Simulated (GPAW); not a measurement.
Entries from a set of simulations; values are calculated unless marked as measured.

**CsBr (Pm-3m): one start, several treatments of the self-energy**

It takes space group Pm-3m (No. 221, cubic). Conventional cell: a = 4.286 Å, b = 4.286 Å, c = 4.286 Å, α = 90.00°, β = 90.00°, γ = 90.00°. Nearest to Cs lie 8 Br at 3.71 Å. Br has 8 Cs at 3.71 Å nearest. Farther neighbours and most contacts between anions are not listed.

| Property | Result |
| --- | --- |
| method | DFT, LDA, plane waves, PAW (and 1 further level or step) |
| program | GPAW 26.7.0 |
| settings of one run | cutoff 450 eV, GPAW PAW setups 1.2.1 data release, 4×4×4 k-mesh, nbands 137 |
| cost | 4 runs, 1.8 min in all on 4 MPI ranks of Arm Neoverse V2, shared host (the runs of this entry) |
| notes | The database entry behind the starting cell differs from later determinations by our own check (0.1 to 0.3 % short, probably kX units). The cell and positions come from the Crystallography Open Database and are kept as given unless a step says otherwise. Limits: no spin-orbit coupling. Bands and cutoff are finite, so the gap is not at the basis limit. The miss can reach some tenths of an eV and take either sign; the mesh is an error of its own. |
| G0W0, Godby-Needs plasmon pole | 6.442 eV |
| G0W0, full frequency, Hilbert transform | 6.459 eV |
| G0W0, multipole | 6.440 eV |
| known limits | not at the basis limit; no spin-orbit coupling |

G0W0, full frequency, Hilbert transform: +0.018 eV against G0W0, Godby-Needs plasmon pole. G0W0, multipole: −0.001 eV against G0W0, Godby-Needs plasmon pole.

[Runs of the session that timed out or met a known fault of the program may be left out.]

[Hosts, paths, dates, database ids (printed as entryN), source tags and the programs' standing remarks are cut or masked in the printed files.]
